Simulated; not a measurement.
# Sb_Zn in ZnS (F-43m), charge 0

Aim: the structure, spin and electronic states of Sb_Zn in ZnS (F-43m) with charge 0. The model is a cell of 54 host atoms with 1 Zn taken out and 1 Sb put in.

Method: plane-wave PAW DFT, r2SCAN; relaxation and single points of a defect supercell.

### 1. Starting point

The cell holds 54 atoms: 26 Zn, 27 S and 1 Sb. Its edges and angles: a = 11.435 Å, b = 11.435 Å, c = 11.435 Å, α = 60.0°, β = 60.0°, γ = 60.0°. It derives from ZnS (space group F-43m). Nearest the centre at fractional (0.667, 0.333, 0.667): Sb47 at 0.00 Å, S22 at 2.33 Å, S40 at 2.33 Å, S24 at 2.33 Å, S28 at 2.33 Å, Zn43 at 3.81 Å, Zn35 at 3.81 Å, Zn11 at 3.81 Å.

Known beforehand: the electronic dielectric constant, 6.09, and the static one, 9.21, computed on the host (DFPT, PBEsol, on the r2SCAN cell), and a cell off the functional's own equilibrium shifts the ionic part.

The cell's shortest repeat is 11.4 Å.

The total moment is held at 1 μB.

### 2. Geometry, r2SCAN

Random displacements of about 0.05 Å break the site symmetry at the start, so that the relaxation can reach a distorted minimum if there is one. Forces are taken at one point at (¼, ¼, ¼). The electron count is odd, so at least one spin is unpaired; this run locks the moment at 1 μB.

q0_M1.relax/input.yaml reads:

```yaml
crystal:
  lattice:
    - [0.0, 8.08548368, 8.08548368]
    - [8.08548368, 0.0, 8.08548368]
    - [8.08548368, 8.08548368, 0.0]
  atoms:
    - { symbol: Zn, position: [0.0, 0.0, 0.0] }
    - { symbol: S, position: [0.25, 0.25, 0.25] }
    - { symbol: Zn, position: [0.0, 0.0, 0.33333333] }
    - { symbol: S, position: [0.25, 0.25, 0.58333333] }
    - { symbol: Zn, position: [0.0, 0.0, 0.66666667] }
    - { symbol: S, position: [0.25, 0.25, 0.91666667] }
    - { symbol: Zn, position: [0.0, 0.33333333, 0.0] }
    - { symbol: S, position: [0.25, 0.58333333, 0.25] }
    - { symbol: Zn, position: [0.0, 0.33333333, 0.33333333] }
    - { symbol: S, position: [0.25, 0.58333333, 0.58333333] }
    - { symbol: Zn, position: [0.0, 0.33333333, 0.66666667] }
    - { symbol: S, position: [0.25, 0.58333333, 0.91666667] }
    - { symbol: Zn, position: [0.0, 0.66666667, 0.0] }
    - { symbol: S, position: [0.25, 0.91666667, 0.25] }
    - { symbol: Zn, position: [0.0, 0.66666667, 0.33333333] }
    - { symbol: S, position: [0.25, 0.91666667, 0.58333333] }
    - { symbol: Zn, position: [0.0, 0.66666667, 0.66666667] }
    - { symbol: S, position: [0.25, 0.91666667, 0.91666667] }
    - { symbol: Zn, position: [0.33333333, 0.0, 0.0] }
    - { symbol: S, position: [0.58333333, 0.25, 0.25] }
    - { symbol: Zn, position: [0.33333333, 0.0, 0.33333333] }
    - { symbol: S, position: [0.58333333, 0.25, 0.58333333] }
    - { symbol: Zn, position: [0.33333333, 0.0, 0.66666667] }
    - { symbol: S, position: [0.58333333, 0.25, 0.91666667] }
    - { symbol: Zn, position: [0.33333333, 0.33333333, 0.0] }
    - { symbol: S, position: [0.58333333, 0.58333333, 0.25] }
    - { symbol: Zn, position: [0.33333333, 0.33333333, 0.33333333] }
    - { symbol: S, position: [0.58333333, 0.58333333, 0.58333333] }
    - { symbol: Zn, position: [0.33333333, 0.33333333, 0.66666667] }
    - { symbol: S, position: [0.58333333, 0.58333333, 0.91666667] }
    - { symbol: Zn, position: [0.33333333, 0.66666667, 0.0] }
    - { symbol: S, position: [0.58333333, 0.91666667, 0.25] }
    - { symbol: Zn, position: [0.33333333, 0.66666667, 0.33333333] }
    - { symbol: S, position: [0.58333333, 0.91666667, 0.58333333] }
    - { symbol: Zn, position: [0.33333333, 0.66666667, 0.66666667] }
    - { symbol: S, position: [0.58333333, 0.91666667, 0.91666667] }
    - { symbol: Zn, position: [0.66666667, 0.0, 0.0] }
    - { symbol: S, position: [0.91666667, 0.25, 0.25] }
    - { symbol: Zn, position: [0.66666667, 0.0, 0.33333333] }
    - { symbol: S, position: [0.91666667, 0.25, 0.58333333] }
    - { symbol: Zn, position: [0.66666667, 0.0, 0.66666667] }
    - { symbol: S, position: [0.91666667, 0.25, 0.91666667] }
    - { symbol: Zn, position: [0.66666667, 0.33333333, 0.0] }
    - { symbol: S, position: [0.91666667, 0.58333333, 0.25] }
    - { symbol: Zn, position: [0.66666667, 0.33333333, 0.33333333] }
    - { symbol: S, position: [0.91666667, 0.58333333, 0.58333333] }
    - { symbol: Sb, position: [0.66666667, 0.33333333, 0.66666667] }
    - { symbol: S, position: [0.91666667, 0.58333333, 0.91666667] }
    - { symbol: Zn, position: [0.66666667, 0.66666667, 0.0] }
    - { symbol: S, position: [0.91666667, 0.91666667, 0.25] }
    - { symbol: Zn, position: [0.66666667, 0.66666667, 0.33333333] }
    - { symbol: S, position: [0.91666667, 0.91666667, 0.58333333] }
    - { symbol: Zn, position: [0.66666667, 0.66666667, 0.66666667] }
    - { symbol: S, position: [0.91666667, 0.91666667, 0.91666667] }
  host:
    repeats: [3, 3, 3]
    atoms:
      - { symbol: Zn, position: [0.0, 0.0, 0.0] }
      - { symbol: S, position: [0.75, 0.75, 0.75] }
basis:
  ecutwfc: 500
  xc_grid: 2
hamiltonian:
  xc: r2scan
  pseudopotentials: { kind: paw, paw: { folder: soft_1 } }
kpoints:
  mp_grid: { grid: [1, 1, 1], shift: [0.25, 0.25, 0.25] }
magnetization:
  spin_polarized: true
  initial_magnetization: 1
  spin_locking: { lock_magnetization: hard }
scf:
  occupations: { method: fixed }
  max_iter: 80
output:
  forces: true
  charged_corrections:
    epsilon: 6.09
    static_epsilon: 9.21
    defect_position: [0.666667, 0.333333, 0.666667]
relax:
  f_tol: 0.02
  max_steps: 80
  random_displacement: { amplitude: 0.05, seed: 191 }
checkpoint:
  write: "../q0_M1.relax.run"
  compress: false
  write_wavefunctions: true
  write_every: 100000
```

Command:

```
$ dft run input.yaml --threads 4 --pin off --max-ram 15073MiB --backend cpu --events-out ev --progress --plain --runs-dir out
```

Numbers of over 12 decimals in the logs are rounded to 6 here.

What it wrote:

```text
[... repeated set-up lines and file paths are left out, and long positions are rounded to six places ...]
Warning: This run holds its total moment fixed (magnetization.spin_locking.lock_magnetization: hard) and mixes its density by anderson or broyden (scf.mixing.algorithm, typed or taken by auto). [...]
Engine: dft, aarch64-unknown-linux-gnu
Pseudopotentials: kind: paw
Pseudopotential: Zn, paw, valence charge 12, recommended cutoff 500 eV (meta_gga), soft_1/Zn.paw
Pseudopotential: S, paw, valence charge 6, recommended cutoff 500 eV (meta_gga), soft_1/S.paw
Pseudopotential: Sb, paw, valence charge 15, recommended cutoff 500 eV (meta_gga), soft_1/Sb.paw
Functional definition: r2SCAN
  parameter k0 = 0.174
  parameter k1 = 0.065
  parameter a1 = 4.9479
  exchange = r2scan_x(k0 = k0, k1 = k1, a1 = a1)
  correlation = r2scan_c
Crystal: 54 atoms, lattice volume = 1057.178 Å³
Basis set: ecut = 500 eV, 26813 PW (Γ), exchange–correlation on 180×180×180 points (8 copies of the dense FFT grid, shifted against one another)
Bands: 299, of which v1, the nominal top of the filled ones, is band 245 counted from 1 (244 counted from 0)
Symmetry: 1 space group operations
k-points: 1
Non-local potential: Zn, projectors of the file, l = 0: 2, l = 1: 2, l = 2: 3, l = 3: 1
Non-local potential: S, projectors of the file, l = 0: 2, l = 1: 2, l = 2: 1
Non-local potential: Sb, projectors of the file, l = 0: 2, l = 1: 2, l = 2: 2, l = 3: 1
PAW form: soft (Blöchl's): semilocal exchange-correlation on the pseudo side does not see the compensation charge
PAW frozen core: Zn, regenerated for the run's functional (the file was generated under x = pbe(κ = 0.804, μ = 0.219515), c = pbe(β = 0.066725))
PAW frozen core: S, regenerated for the run's functional (the file was generated under x = pbe(κ = 0.804, μ = 0.219515), c = pbe(β = 0.066725))
PAW frozen core: Sb, regenerated for the run's functional (the file was generated under x = pbe(κ = 0.804, μ = 0.219515), c = pbe(β = 0.066725))
PAW one-centre angular grid: Zn, 590 points (default); XC on 160 Gauss nodes
PAW one-centre angular grid: S, 302 points (default); XC on 160 Gauss nodes
PAW one-centre angular grid: Sb, 590 points (default); XC on 160 Gauss nodes
Initial density: superposition of atomic densities (chi_scale 0.1, normalization cell, long waves kept (reshape's long-wave potential 0.18 eV rms))
Starting moments: Σ|m| = 1 μB on 54 of 54 sites
Initial wavefunctions: pseudopotential atomic-orbital guess
Functional: x = r2scan, c = r2scan; τ floored in thin density (d = 2e-4 eV/Å³)
SCF iter   1: F=—  HF=-117469.937748 eV  |F-HF|=—  |Δ(HF+E_count)|=         —  Δρ=2.83e-2 (↑2.61e-2 ↓2.83e-2)  dr2=2.38e1  dr2_τ=1.07e-1  dr2_m=1.73e-2  M=1.000 μB ∫|m|=1.008 μB  β_m=1.20  ethr=3.10e-3  ⟨swp⟩=5.0  Hψ=2183  notcnv=0  defer=100
preconditioner: auto → Resta (q_TF=auto, 2.399 Å⁻¹)  ε∞=5.4  [insulator: Δε(μ)=0.551 eV  Ē_g=11.950 eV  n_scr=258 (ndim 8)  ℏωp=25.0 eV  f_vac=0.000  ε∞_Penn≈5.4]
spin=Collinear: Resta preconditioning applied to the charge; magnetization (m = ρ↑ − ρ↓) channel mixes plain (no charge-response kernel on spin).
SCF iter   2: F=—  HF=-117467.306407 eV  |F-HF|=—  |Δ(HF+E_count)|=    2.63e0  Δρ=1.57e-2 (↑1.57e-2 ↓1.55e-2)  dr2=9.40e0  dr2_τ=1.27e-2  dr2_m=5.92e-4  M=1.000 μB ∫|m|=1.060 μB  β_m=1.20  ethr=3.10e-3  ⟨swp⟩=4.0  Hψ=1092  notcnv=0  defer=101  κ⁻¹=1.0e0(r=1)
SCF iter   3: F=—  HF=-117466.487770 eV  |F-HF|=—  |Δ(HF+E_count)|=   8.19e-1  Δρ=5.50e-3 (↑5.50e-3 ↓5.46e-3)  dr2=1.35e0  dr2_τ=3.26e-3  dr2_m=2.01e-3  M=1.000 μB ∫|m|=1.090 μB  β_m=1.20  ethr=1.92e-3  ⟨swp⟩=4.0  Hψ=991  notcnv=0  defer=102  κ⁻¹=2.9e-2(r=2)
SCF iter   4: F=—  HF=-117466.540401 eV  |F-HF|=—  |Δ(HF+E_count)|=   5.26e-2  Δρ=3.71e-3 (↑3.71e-3 ↓2.41e-3)  dr2=7.63e-1  dr2_τ=2.11e-3  dr2_m=1.98e-2  M=1.000 μB ∫|m|=1.120 μB  β_m=1.20  ethr=2.76e-4  ⟨swp⟩=4.0  Hψ=1239  notcnv=0  defer=104  κ⁻¹=1.0e-2(r=3)
SCF iter   5: F=—  HF=-117466.558724 eV  |F-HF|=—  |Δ(HF+E_count)|=   1.83e-2  Δρ=3.41e-3 (↑3.41e-3 ↓2.27e-3)  dr2=6.77e-1  dr2_τ=1.45e-3  dr2_m=1.26e-2  M=1.000 μB ∫|m|=1.109 μB  β_m=1.20  ethr=1.56e-4  ⟨swp⟩=2.5  Hψ=507  notcnv=0  defer=105  κ⁻¹=3.9e-4(r=4)
SCF iter   6: F=—  HF=-117466.572420 eV  |F-HF|=—  |Δ(HF+E_count)|=   1.37e-2  Δρ=2.38e-3 (↑2.38e-3 ↓1.83e-3)  dr2=3.38e-1  dr2_τ=6.73e-4  dr2_m=4.31e-3  M=1.000 μB ∫|m|=1.115 μB  β_m=1.20  ethr=1.38e-4  ⟨swp⟩=3.0  Hψ=993  notcnv=0  defer=105  κ⁻¹=2.3e-4(r=5)
SCF iter   7: F=—  HF=-117466.580329 eV  |F-HF|=—  |Δ(HF+E_count)|=   7.91e-3  Δρ=1.42e-3 (↑1.42e-3 ↓1.23e-3)  dr2=1.35e-1  dr2_τ=3.16e-4  dr2_m=1.32e-3  M=1.000 μB ∫|m|=1.166 μB  β_m=1.20  ethr=6.90e-5  ⟨swp⟩=4.0  Hψ=1146  notcnv=0  defer=105  κ⁻¹=1.4e-4(r=6)
SCF iter   8: F=—  HF=-117466.581668 eV  |F-HF|=—  |Δ(HF+E_count)|=   1.34e-3  Δρ=1.15e-3 (↑1.15e-3 ↓9.09e-4)  dr2=7.79e-2  dr2_τ=1.23e-4  dr2_m=8.42e-4  M=1.000 μB ∫|m|=1.203 μB  β_m=1.20  ethr=2.76e-5  ⟨swp⟩=4.0  Hψ=1209  notcnv=0  defer=105  κ⁻¹=1.4e-4(r=7)
SCF iter   9: F=—  HF=-117466.583166 eV  |F-HF|=—  |Δ(HF+E_count)|=   1.50e-3  Δρ=9.71e-4 (↑9.71e-4 ↓7.25e-4)  dr2=5.45e-2  dr2_τ=7.06e-5  dr2_m=4.24e-4  M=1.000 μB ∫|m|=1.205 μB  β_m=1.20  ethr=1.59e-5  ⟨swp⟩=3.5  Hψ=993  notcnv=0  defer=105  κ⁻¹=1.1e-4(r=8)
SCF iter  10: F=—  HF=-117466.579772 eV  |F-HF|=—  |Δ(HF+E_count)|=   3.39e-3  Δρ=6.48e-4 (↑6.48e-4 ↓4.28e-4)  dr2=2.27e-2  dr2_τ=4.22e-5  dr2_m=5.95e-4  M=1.000 μB ∫|m|=1.168 μB  β_m=1.20  ethr=1.12e-5  ⟨swp⟩=4.0  Hψ=1450  notcnv=0  defer=105  κ⁻¹=9.0e-5(r=8)
SCF iter  11: F=—  HF=-117466.578602 eV  |F-HF|=—  |Δ(HF+E_count)|=   1.17e-3  Δρ=4.50e-4 (↑4.50e-4 ↓3.15e-4)  dr2=9.99e-3  dr2_τ=2.80e-5  dr2_m=4.34e-4  M=1.000 μB ∫|m|=1.162 μB  β_m=1.20  ethr=4.65e-6  ⟨swp⟩=4.5  Hψ=1478  notcnv=0  defer=105  κ⁻¹=2.6e-4(r=8)
SCF iter  12: F=—  HF=-117466.580257 eV  |F-HF|=—  |Δ(HF+E_count)|=   1.66e-3  Δρ=2.64e-4 (↑2.64e-4 ↓1.84e-4)  dr2=2.18e-3  dr2_τ=1.09e-5  dr2_m=1.46e-4  M=1.000 μB ∫|m|=1.164 μB  β_m=1.20  ethr=2.04e-6  ⟨swp⟩=3.0  Hψ=1520  notcnv=0  defer=105  κ⁻¹=2.8e-3(r=8)
SCF iter  13: F=—  HF=-117466.580888 eV  |F-HF|=—  |Δ(HF+E_count)|=   6.31e-4  Δρ=1.41e-4 (↑1.41e-4 ↓1.27e-4)  dr2=1.04e-3  dr2_τ=1.89e-6  dr2_m=1.23e-5  M=1.000 μB ∫|m|=1.163 μB  β_m=1.20  ethr=4.45e-7  ⟨swp⟩=3.0  Hψ=1553  notcnv=0  defer=105  κ⁻¹=1.1e-3(r=8)
SCF iter  14: F=—  HF=-117466.580928 eV  |F-HF|=—  |Δ(HF+E_count)|=   4.05e-5  Δρ=8.22e-5 (↑8.22e-5 ↓8.01e-5)  dr2=3.95e-4  dr2_τ=9.62e-7  dr2_m=5.81e-6  M=1.000 μB ∫|m|=1.165 μB  β_m=1.20  ethr=2.13e-7  ⟨swp⟩=2.5  Hψ=1199  notcnv=0  defer=105  κ⁻¹=7.1e-4(r=8)
[...]
relax step   3: F+E_penalty+E_count = -117469.95701945 eV  Δ(F+E_penalty+E_count) = -8.451e-1 eV  max|allowed force component| = 5.156e-1 eV/Å  Δτ_max = 0.1949 Å  (9 SCF iters, dr2 threshold 9.64e-5 eV, accepted)
relax step   4: F+E_penalty+E_count = -117470.12358348 eV  Δ(F+E_penalty+E_count) = -1.666e-1 eV  max|allowed force component| = 3.249e-1 eV/Å  Δτ_max = 0.1905 Å  (9 SCF iters, dr2 threshold 4.58e-5 eV, accepted)
relax step   5: F+E_penalty+E_count = -117470.17114480 eV  Δ(F+E_penalty+E_count) = -4.756e-2 eV  max|allowed force component| = 1.992e-1 eV/Å  Δτ_max = 0.0773 Å  (7 SCF iters, dr2 threshold 1.82e-5 eV, accepted)
relax step   6: F+E_penalty+E_count = -117470.21588661 eV  Δ(F+E_penalty+E_count) = -4.474e-2 eV  max|allowed force component| = 2.800e-1 eV/Å  Δτ_max = 0.1771 Å  (9 SCF iters, dr2 threshold 1.49e-5 eV, accepted)
relax step   7: F+E_penalty+E_count = -117470.22904775 eV  Δ(F+E_penalty+E_count) = -1.316e-2 eV  max|allowed force component| = 8.500e-2 eV/Å  Δτ_max = 0.0529 Å  (7 SCF iters, dr2 threshold 2.95e-5 eV, accepted)
relax step   8: F+E_penalty+E_count = -117470.23042202 eV  Δ(F+E_penalty+E_count) = -1.374e-3 eV  max|allowed force component| = 6.758e-2 eV/Å  Δτ_max = 0.0256 Å  (9 SCF iters, dr2 threshold 6.66e-7 eV, accepted)
relax step   9: F+E_penalty+E_count = -117470.23157759 eV  Δ(F+E_penalty+E_count) = -1.156e-3 eV  max|allowed force component| = 1.952e-2 eV/Å  Δτ_max = 0.0189 Å  (8 SCF iters, dr2 threshold 4.21e-7 eV, accepted)
iter 1 solved again at ethr=3.79e-11 eV; its pass at ethr=3.10e-3 eV (dr2=1.85e-7 eV) is discarded
SCF iter   1: F=—  HF=-117470.231578 eV  |F-HF|=—  |Δ(HF+E_count)|=         —  Δρ=2.19e-6 (↑2.11e-6 ↓2.19e-6)  dr2=1.85e-7  dr2_τ=5.44e-10  dr2_m=1.26e-9  M=1.000 μB ∫|m|=1.158 μB  β_m=1.20  ethr=3.79e-11  ⟨swp⟩=1.0  Hψ=1520  notcnv=0  defer=100
SCF iter   2: F=—  HF=-117470.231578 eV  |F-HF|=—  |Δ(HF+E_count)|=   4.49e-8  Δρ=1.63e-6 (↑1.63e-6 ↓1.61e-6)  dr2=1.14e-7  dr2_τ=3.04e-10  dr2_m=7.12e-11  M=1.000 μB ∫|m|=1.158 μB  β_m=1.20  ethr=3.79e-11  ⟨swp⟩=2.0  Hψ=711  notcnv=0  defer=100  κ⁻¹=1.0e0(r=1)
SCF iter   3: F=-117470.231578 eV  HF=-117470.231578 eV  |F-HF|=4.37e-11  |Δ(HF+E_count)|=   6.82e-8  Δρ=5.40e-7 (↑5.40e-7 ↓4.86e-7)  dr2=1.66e-8  dr2_τ=7.21e-11  dr2_m=4.00e-10  M=1.000 μB ∫|m|=1.158 μB  ethr=2.04e-11  ⟨swp⟩=4.0  Hψ=2010  notcnv=0
SCF 10 converged in 3 iterations: F = -117470.231578 eV  dr2 = 1.66e-8
relax step  10: F+E_penalty+E_count = -117470.23157763 eV  Δ(F+E_penalty+E_count) = -4.402e-8 eV  max|allowed force component| = 1.956e-2 eV/Å  Δτ_max = 0.0000 Å  (3 SCF iters, accepted)
NSCF: frozen V_eff on 1 k-points
the band table was solved once a step of the walk had ended and its energy, with any forces and stress, was formed, with the checks that follow a solve (2689 applications of the Hamiltonian). They found nothing against the state; [...]
iter 1 solved again at ethr=3.40e-12 eV; its pass at ethr=3.10e-3 eV (dr2=1.66e-8 eV) is discarded
SCF iter   1: F=—  HF=-117470.231578 eV  |F-HF|=—  |Δ(HF+E_count)|=         —  Δρ=5.40e-7 (↑5.40e-7 ↓4.86e-7)  dr2=1.67e-8  dr2_τ=7.21e-11  dr2_m=3.99e-10  M=1.000 μB ∫|m|=1.158 μB  β_m=1.20  ethr=3.40e-12  ⟨swp⟩=3.0  Hψ=2140  notcnv=0
SCF iter   2: F=-117470.231578 eV  HF=-117470.231578 eV  |F-HF|=1.12e-9  |Δ(HF+E_count)|=  4.66e-10  Δρ=3.82e-7 (↑3.82e-7 ↓3.80e-7)  dr2=1.12e-8  dr2_τ=2.05e-11  dr2_m=2.06e-11  M=1.000 μB ∫|m|=1.158 μB  ethr=3.40e-12  ⟨swp⟩=3.0  Hψ=1308  notcnv=0
SCF 11 converged in 2 iterations: F = -117470.231578 eV  dr2 = 1.12e-8
NSCF: frozen V_eff on 1 k-points
the band table was solved once a step of the walk had ended and its energy, with any forces and stress, was formed, with the checks that follow a solve (1821 applications of the Hamiltonian). They found nothing against the state; [...]
SCF converged after 2 iterations
Stability not checked: this state was not tested for a lower state beside it, because the mixer in use, unlike msr1, does not test its closes by its own steps (another_mixer; see scf.mixing.algorithm and scf.lower_state_search)
Magnetization: 1.0000 μB (245.0000 up, 244.0000 down)
Absolute magnetization: 1.1638 μB (∫|ρ↑−ρ↓|, with the PAW one-centre terms)
Spin contamination: 0.0059 ħ² per cell (⟨S²⟩ above its minimum at these occupations)
Per-site moments (μB) at R_I (Å): [(0.00057284, 0.958810), (-0.000652428, 0.949089), (0.000486402, 0.958285), [... 51 left out ...]
Free energy (F): -117470.231578 eV
Harris-Foulkes:  -117470.231578 eV  (|F-HF|=1.12e-9)
Internal energy: -117470.231578 eV  (E = F + TS)
E sigma→0 (E₀):  -117470.231578 eV
Fermi energy:    7.290705 (↑ 7.290705, ↓ 6.288593) eV
--- Per-component energies (eV) ---
  E_band       = -170.912620
  E_kinetic    = 6835.603509
  E_local      = -60722.867936  (includes V_loc(G=0)·N_el)
  E_nonlocal   = 22804.447557
  E_hartree    = 23276.332075
  E_xc         = -4184.473468
  E_vxc        = -3846.460782  (∫ρ·V_xc dr)
  E_paw        = -71048.726580  (= ΣΔE_a)
  E_vpaw       = -11981.694023  (= ΣTr[D̂ρ^β])
  E_aug_tail   = 0.001887  (compensation charges beyond the density's cutoff)
  E_vtau       = 187.394300  (kinetic-family band-sum trace: ∫τ·v_τ [+ j·A + Jᵃ·Aᵃ] dr)
  E_ewald      = -34423.342940
  E_core_change = -7.205683  (= ΣΔE_core)
  E_smearing   = -0.000000  (= −TS)
  E_closure    = -0.000000  (closes the sum)
  Σ components = -117470.231578   (vs F -117470.231578, Δ=0.00e0)
--- Forces (eV/Å), atoms counted from 1 ---
  atom   1  Zn    -0.00133359     0.00299042    -0.00093906
  atom   2  S      0.00817706    -0.00808690    -0.01028875
  [... 8 atoms left out ...]
  atom  11  Zn    -0.00334122     0.00079658     0.00049449
  [... 10 atoms left out ...]
  atom  22  S      0.01220596    -0.01005179     0.01137145
  [... 1 atom left out ...]
  atom  24  S      0.00712271    -0.01370027     0.00148106
  atom  25  Zn     0.00357965     0.00262965    -0.00162105
  [... 2 atoms left out ...]
  atom  28  S      0.00103504    -0.01954078    -0.00333177
  [... 6 atoms left out ...]
  atom  35  Zn    -0.00079810     0.00090816     0.00087865
  [... 4 atoms left out ...]
  atom  40  S     -0.00245794    -0.01021102     0.00855023
  [... 2 atoms left out ...]
  atom  43  Zn    -0.00526197     0.00066075    -0.00241868
  [... 3 atoms left out ...]
  atom  47  Sb    -0.00872775     0.00723350    -0.01050128
  [... 5 atoms left out ...]
  atom  53  Zn     0.00260216     0.00028051     0.00314600
  [... 1 atom left out ...]
  max |Σ_I F_I| component: 6.59e-4 eV/Å
--- Band table (eV) ---
  k-point 0 ↑: bands = ["-23.0608", "-23.0552", "-22.9345", "-22.9206", [... 291 left out ...] "12.9877", "12.9929", "13.0846", "13.0891"]
  k-point 0 ↓: bands = ["-23.0427", "-23.0373", "-22.8335", "-22.8183", [... 291 left out ...] "12.9979", "13.0079", "13.0906", "13.1045"]
--- Relaxed structure (10 steps of the walk, 10 accepted, 0 SCFs on fresh bases) ---
  F+E_penalty+E_count = -117470.23157763 eV   max|allowed force component| = 1.956e-2 eV/Å
  atoms:
    - { symbol: Zn, position: [-0.001836, 0.002404, -0.001751] }
    - { symbol: S, position: [0.251415, 0.251649, 0.251053] }
    [... 8 atoms left out ...]
    - { symbol: Zn, position: [0.006724, 0.337711, 0.662029] }
    [... 10 atoms left out ...]
    - { symbol: S, position: [0.574534, 0.247272, 0.574720] }
    [... 1 atom left out ...]
    - { symbol: S, position: [0.555702, 0.239725, 0.967767] }
    - { symbol: Zn, position: [0.315142, 0.343077, 0.005370] }
    [... 2 atoms left out ...]
    - { symbol: S, position: [0.584025, 0.578767, 0.583998] }
    [... 6 atoms left out ...]
    - { symbol: Zn, position: [0.339479, 0.664513, 0.663610] }
    [... 4 atoms left out ...]
    - { symbol: S, position: [0.968024, 0.239579, 0.555724] }
    [... 2 atoms left out ...]
    - { symbol: Zn, position: [0.661942, 0.337721, 0.006762] }
    [... 3 atoms left out ...]
    - { symbol: Sb, position: [0.700147, 0.259065, 0.699991] }
    [... 5 atoms left out ...]
    - { symbol: Zn, position: [0.664003, 0.663497, 0.664167] }
    [... 1 atom left out ...]
```

Run time: 15 min. Hardware: 4 threads of Arm Neoverse V1, shared host; peak memory 5 GiB; 60 min of CPU time.

Step by step:

```csv
step,energy less that of the first step (eV),largest force component (eV/Å)
1,0.0000,2.8286
2,-2.5281,1.2416
3,-3.3733,0.5156
4,-3.5398,0.3249
5,-3.5874,0.1992
6,-3.6321,0.2800
7,-3.6453,0.0850
8,-3.6467,0.0676
9,-3.6478,0.0195
10,-3.6478,0.0196
```

The atoms that moved most (Å, from the sites as typed, ahead of the random displacement, the mean shift of all atoms taken out):

```csv
atom,dx,dy,dz,length
Sb47,-0.332,0.542,-0.330,0.716
S40,-0.308,0.194,0.331,0.492
S24,0.329,0.192,-0.307,0.489
S22,-0.093,-0.139,-0.094,0.191
Zn25,0.121,-0.102,-0.069,0.172
Zn9,-0.070,-0.099,0.122,0.172
Zn5,-0.087,0.049,0.024,0.103
Zn37,0.024,0.048,-0.086,0.101
```

The largest force component ends at 0.0196 eV/Å, within the tolerance of 0.02 eV/Å. The energy fell by 3.65 eV, counted from the randomly displaced start.

Neighbours of Sb47 at the end:

```csv
atom,distance (Å)
S22,2.565
S24,2.604
S40,2.605
S28,2.991
Zn37,3.313
Zn5,3.313
Zn41,3.437
S54,3.725
```

[end of part 1 of 2]

[Logs are printed without paths, hosts, clocks, repeated set-up lines and the standing remarks that a program may print on its own settings, such as how far it seeks lower states.]

[Hosts, paths, dates, database ids (printed as entryN), source tags and the programs' standing remarks are cut or masked in the printed files.]

[A defect's name tells the site on which it was built; relaxed atoms can leave that site.]

[For some hosts the program warned that the k-mesh of the response run may be too coarse for force constants and the static dielectric constant; such warnings are not shown here.]
